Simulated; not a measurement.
# Optical spectrum of Be2C, level by level

Aim: to see which settings the spectrum of Be2C depends on, and what each costs. The cell comes from an older database entry, whose edges can differ from later determinations, mostly by under a per cent.

Method: DFT, PBE, plane-wave PAW, default files, scalar-relativistic, independent-particle optical response without local fields.

The database entry behind the starting cell differs from later determinations by our own check (0.1 to 0.3 % short, probably kX units), so it need not match the best structure at ambient conditions.

### 1. The starting structure

The structure is cubic, space group Fm-3m (No. 225). The conventional cell has a = 4.330 Å, b = 4.330 Å, c = 4.330 Å, α = 90.00°, β = 90.00°, γ = 90.00°. Nearest to C lie 8 Be at 1.87 Å. Nearest to Be lie 4 C at 1.87 Å. Farther neighbours are not listed.

### 2. Spectrum

The spectrum is a sum over vertical transitions between filled and empty bands at the fixed density, so many empty bands are needed.

input.yaml

```yaml
crystal:
  lattice:
    - [0.0, 2.165, 2.165]
    - [2.165, 0.0, 2.165]
    - [2.165, 2.165, 0.0]
  atoms:
    - { symbol: C, position: [0.0, 0.0, 0.0] }
    - { symbol: Be, position: [0.75, 0.75, 0.75] }
    - { symbol: Be, position: [0.25, 0.25, 0.25] }
kpoints:
  mp_grid: { grid: [9, 9, 9] }
scf:
  occupations: { method: fixed }
hamiltonian:
  xc: pbe
  pseudopotentials: { kind: paw }
output:
  optics:
    e_range: [0, 20]
    de: 0.05
    sigma: 0.1
    nscf_kmesh: { grid: [12, 12, 12] }
    bands: auto
```

Command:

```console
dft run input.yaml --threads 2 --pin off --max-ram 5120MiB --backend cpu --events-out ev --progress --plain --runs-dir out
```

Numbers of over 12 decimals in the logs are rounded to 6 here.

What it wrote:

```text
[...]
Crystal: 3 atoms, lattice volume = 20.296 Å³
Basis set: ecut = 420 eV, 411 PW (Γ)
Bands: 8, of which v1, the nominal top of the filled ones, is band 4 counted from 1 (3 counted from 0)
[...]
Space group: Fm-3m (ITA 225), of the structure as read, at distance tolerance 2.7e-5 Å
k-points: 35 of 729
[...]
preconditioner: auto → none  [insulator: Δε(μ)=1.312 eV  Ē_g=13.900 eV  n_scr=0 (ndim 8)  ℏωp=23.3 eV  f_vac=0.000  ε∞_Penn≈3.8]
[...]
SCF 1 converged in 7 iterations: F = -437.172134 eV  dr2 = 4.59e-12
[...]
SCF converged after 7 iterations
Free energy (F): -437.172134 eV
[...]
Fermi energy:    9.578859 eV
[...]
(head of the table of spectra)
# eps_inf(xx yy zz) = 7.245241 7.245241 7.245241
# eps_inf_bands = all
# eps_inf_summed_bands(xx yy zz) = 7.236274 7.236274 7.236274
# eps_inf_completed(xx yy zz) = 7.245241 7.245241 7.245241
# k_sum = mesh_cells
# eps2_relative_error = 0.0009
# eps_inf_relative_error = 0.0037
# f_sum_n_eff(xx yy zz) = 7.420848 7.420848 7.420848 of n_electrons = 8.000000
# f_sum_n_eff_momentum_only(xx yy zz) = 7.898237 7.898237 7.898237
# n_bands = 23
# n_bands_set_by = photon_energy
# valid_up_to_ev = 42.169409
# evaluated_top_ev = 64.750000
# all_electron_strengths = true
# band_completion = completed
# lanczos_steps = 5
# wanted_up_to_ev = 30.307066
# change_inside_cells = 0.0001 (estimated)
```

Elapsed: 6.7 s, on 2 threads of Arm Neoverse V1, shared host; peak memory 0.48 GiB; 12 s of CPU time.

This step gave:

- electronic dielectric constant ε∞, mean over x, y and z (by symmetry where fewer were run): 7.245
- absorption onset, first axis (α over 10⁴ cm⁻¹, or the direct gap if that lies higher): 4.135 eV
- main peak of Im epsilon, first axis: 7.383 eV
- least direct gap on the mesh: 4.135 eV
- bands summed: 23
- spectra valid up to: 42.17 eV
- program's estimate of the k-sum error in Im epsilon: 0.09 %
- electrons in the f-sum: 7.421

The Im ε, any direction has structure finer than the step of the table below, so its rows give means over 1 eV, whole bins alone (the curve runs from 0 to 20 eV). Peaks (eV: height): 7.4: 36.6.

The Im ε, any direction by photon energy; means over each step:

photon energy (eV), Im ε, any direction and a bar:
```
        3        0.0 
        4        0.5 #
        5        2.8 ####
        6        5.9 ########
        7       23.1 ##############################
        8       16.3 #####################
        9        8.7 ###########
       10        5.8 ########
       11        4.4 ######
       12        2.9 ####
       13        2.0 ###
       14        1.4 ##
       15        1.1 #
       16        0.8 #
       17        0.6 #
       18        0.5 #
       19        0.4
```

### 3. A changed input

In this try the input is made faulty on purpose, to show what that does.

Changes to input.yaml since step 2:

```diff
@@ -13,2 +13,4 @@
   occupations: { method: fixed }
+  n_extra_bands: 2
+  max_iter: 60
 hamiltonian:
@@ -22,2 +24,2 @@
     nscf_kmesh: { grid: [12, 12, 12] }
-    bands: auto
+    bands: scf
```

What it wrote:

```text
[...]
Crystal: 3 atoms, lattice volume = 20.296 Å³
Basis set: ecut = 420 eV, 411 PW (Γ)
Bands: 6, of which v1, the nominal top of the filled ones, is band 4 counted from 1 (3 counted from 0)
Symmetry: 48 space group operations
[...]
k-points: 35 of 729
[...]
SCF iter   1: F=—  HF=-437.171935 eV  |F-HF|=—  |Δ(HF+E_count)|=         —  Δρ=6.58e-4  dr2=2.01e-5  ethr=1.77e-3  ⟨swp⟩=4.5  Hψ=1622  notcnv=0
[...]
SCF iter   7: F=-437.172134 eV  HF=-437.172134 eV  |F-HF|=6.82e-13  |Δ(HF+E_count)|=  3.75e-12  Δρ=9.23e-8  dr2=1.50e-12  ethr=1.00e-12  ⟨swp⟩=2.0  Hψ=455  notcnv=0
SCF 1 converged in 7 iterations: F = -437.172134 eV  dr2 = 1.50e-12
[...]
NSCF: frozen V_eff on 72 k-points
[...]
SCF converged after 7 iterations
Free energy (F): -437.172134 eV
[...]
Internal energy: -437.172134 eV  (E = F + TS)
E sigma→0 (E₀):  -437.172134 eV
Fermi energy:    9.578858 eV
[...]
--- Band table (eV; the first three rows and the last of 35) ---
[...]
```

Elapsed: 2.9 s, on 2 threads; peak memory 0.3 GiB.

The column dr2 measures how far the density is from self-consistency, as an energy; F and HF (Harris–Foulkes) agree once it is small.

The run finished. A setting was moved off its sound value on purpose, so it serves as a test and not as the result.

The fault put into the input: too few empty bands for the window (output.optics.bands = "scf" and scf.n_extra_bands = 2).

The base run's input doesn't have this fault.

ε∞ goes from 7.25 to 5.99 and the least direct gap stays at 4.14 eV, in 44 % of the base run's time. This run lacks the estimate for the higher bands; the summed bands alone gave 7.24 in the other.

The runs together. Table of Im ε by photon energy; read off at these points:

```
photon energy (eV)  sound run  this run
              3.50          0         0
              4.00     0.0148         -
              4.50       2.02         -
              5.00       2.85         -
              5.50       3.50         -
              6.00       5.62         -
              6.50       9.84         -
              7.00       23.3         -
              7.40       36.6         -
              7.50       30.7         -
              8.00       14.8         -
              8.50       10.7         -
              9.00       8.76         -
              9.50       6.86         -
             10.00       5.74         -
             10.50       5.31         -
             11.00       4.30         -
             11.50       3.49         -
             12.00       2.85         -
             12.50       2.38         -
             13.00       2.05         -
             13.50       1.65         -
             14.00       1.41         -
             14.50       1.24         -
             15.00       1.09         -
             15.50      0.952         -
             16.00      0.784         -
             16.50      0.696         -
             17.00      0.633         -
             17.50      0.553         -
             18.00      0.481         -
             18.50      0.456         -
             19.00      0.355         -
             19.50      0.329         -
             20.00      0.304         -
```

### 4. Functional RPBE

Another local or semilocal functional on the same cell shows how much of the result is the choice of functional.

This step: DFT, RPBE, plane-wave PAW, default files, scalar-relativistic, independent-particle optical response without local fields.

Changes to input.yaml since step 3:

```diff
@@ -13,6 +13,4 @@
   occupations: { method: fixed }
-  n_extra_bands: 2
-  max_iter: 60
 hamiltonian:
-  xc: pbe
+  xc: rpbe
   pseudopotentials: { kind: paw }
@@ -24,2 +22,2 @@
     nscf_kmesh: { grid: [12, 12, 12] }
-    bands: scf
+    bands: auto
```

What it wrote:

```text
[...]
Crystal: 3 atoms, lattice volume = 20.296 Å³
Basis set: ecut = 420 eV, 411 PW (Γ)
Bands: 8, of which v1, the nominal top of the filled ones, is band 4 counted from 1 (3 counted from 0)
[...]
k-points: 35 of 729
[...]
SCF 1 converged in 7 iterations: F = -440.217307 eV  dr2 = 9.31e-13
[...]
SCF converged after 7 iterations
Free energy (F): -440.217307 eV
[...]
Fermi energy:    9.684677 eV
[...]
(head of the table of spectra)
# eps_inf(xx yy zz) = 7.224261 7.224261 7.224261
# eps_inf_bands = all
# eps_inf_summed_bands(xx yy zz) = 7.215438 7.215438 7.215438
# eps_inf_completed(xx yy zz) = 7.224261 7.224261 7.224261
# k_sum = mesh_cells
# eps2_relative_error = 0.0010
# eps_inf_relative_error = 0.0037
# f_sum_n_eff(xx yy zz) = 7.428145 7.428145 7.428145 of n_electrons = 8.000000
# f_sum_n_eff_momentum_only(xx yy zz) = 7.899169 7.899169 7.899169
# n_bands = 23
# n_bands_set_by = photon_energy
# valid_up_to_ev = 42.203871
# evaluated_top_ev = 64.750000
# all_electron_strengths = true
# band_completion = completed
# lanczos_steps = 5
# wanted_up_to_ev = 30.307066
# change_inside_cells = 0.0001 (estimated)
```

Run time: 6.2 s. Hardware: 2 threads; peak memory 0.46 GiB; 12 s of CPU time.

Numbers from this step:

```
electronic dielectric constant ε∞, mean over x, y and z (by symmetry where fewer were run) : 7.224
absorption onset, first axis (α over 10⁴ cm⁻¹, or the direct gap if that lies higher)      : 4.194 eV
main peak of Im epsilon, first axis                                                        : 7.381 eV
least direct gap on the mesh                                                               : 4.194 eV
spectra valid up to                                                                        : 42.20 eV
program's estimate of the k-sum error in Im epsilon                                        : 0.1 %
electrons in the f-sum                                                                     : 7.428
```

The runs together. Im ε against photon energy; read off at these points:

```
photon energy (eV)  base run  functional RPBE
              3.50         0                0
              4.00    0.0148          0.00137
              4.50      2.02             1.85
              5.00      2.85             2.75
              5.50      3.50             3.43
              6.00      5.62             5.64
              6.50      9.84             9.60
              7.00      23.3             23.0
              7.40      36.6             37.3
              7.50      30.7             31.2
              8.00      14.8             14.9
              8.50      10.7             10.8
              9.00      8.76             8.81
              9.50      6.86             6.90
             10.00      5.74             5.78
             10.50      5.31             5.35
             11.00      4.30             4.31
             11.50      3.49             3.52
             12.00      2.85             2.87
             12.50      2.38             2.38
             13.00      2.05             2.06
             13.50      1.65             1.65
             14.00      1.41             1.42
             14.50      1.24             1.24
             15.00      1.09             1.10
             15.50     0.952            0.963
             16.00     0.784            0.788
             16.50     0.696            0.695
             17.00     0.633            0.640
             17.50     0.553            0.558
             18.00     0.481            0.483
             18.50     0.456            0.455
             19.00     0.355            0.375
             19.50     0.329            0.326
             20.00     0.304            0.304
```

ε∞ goes from 7.25 to 7.22, the least direct gap goes from 4.14 to 4.19 eV, the onset goes from 4.14 to 4.19 eV and the main peak stays at 7.38 eV, at about the same cost.

[end of part 1 of 2]

[Logs are printed without paths, hosts, clocks, repeated set-up lines and the standing remarks that a program may print on its own settings, such as how far it seeks lower states.]

[Hosts, paths, dates, database ids (printed as entryN), source tags and the programs' standing remarks are cut or masked in the printed files.]
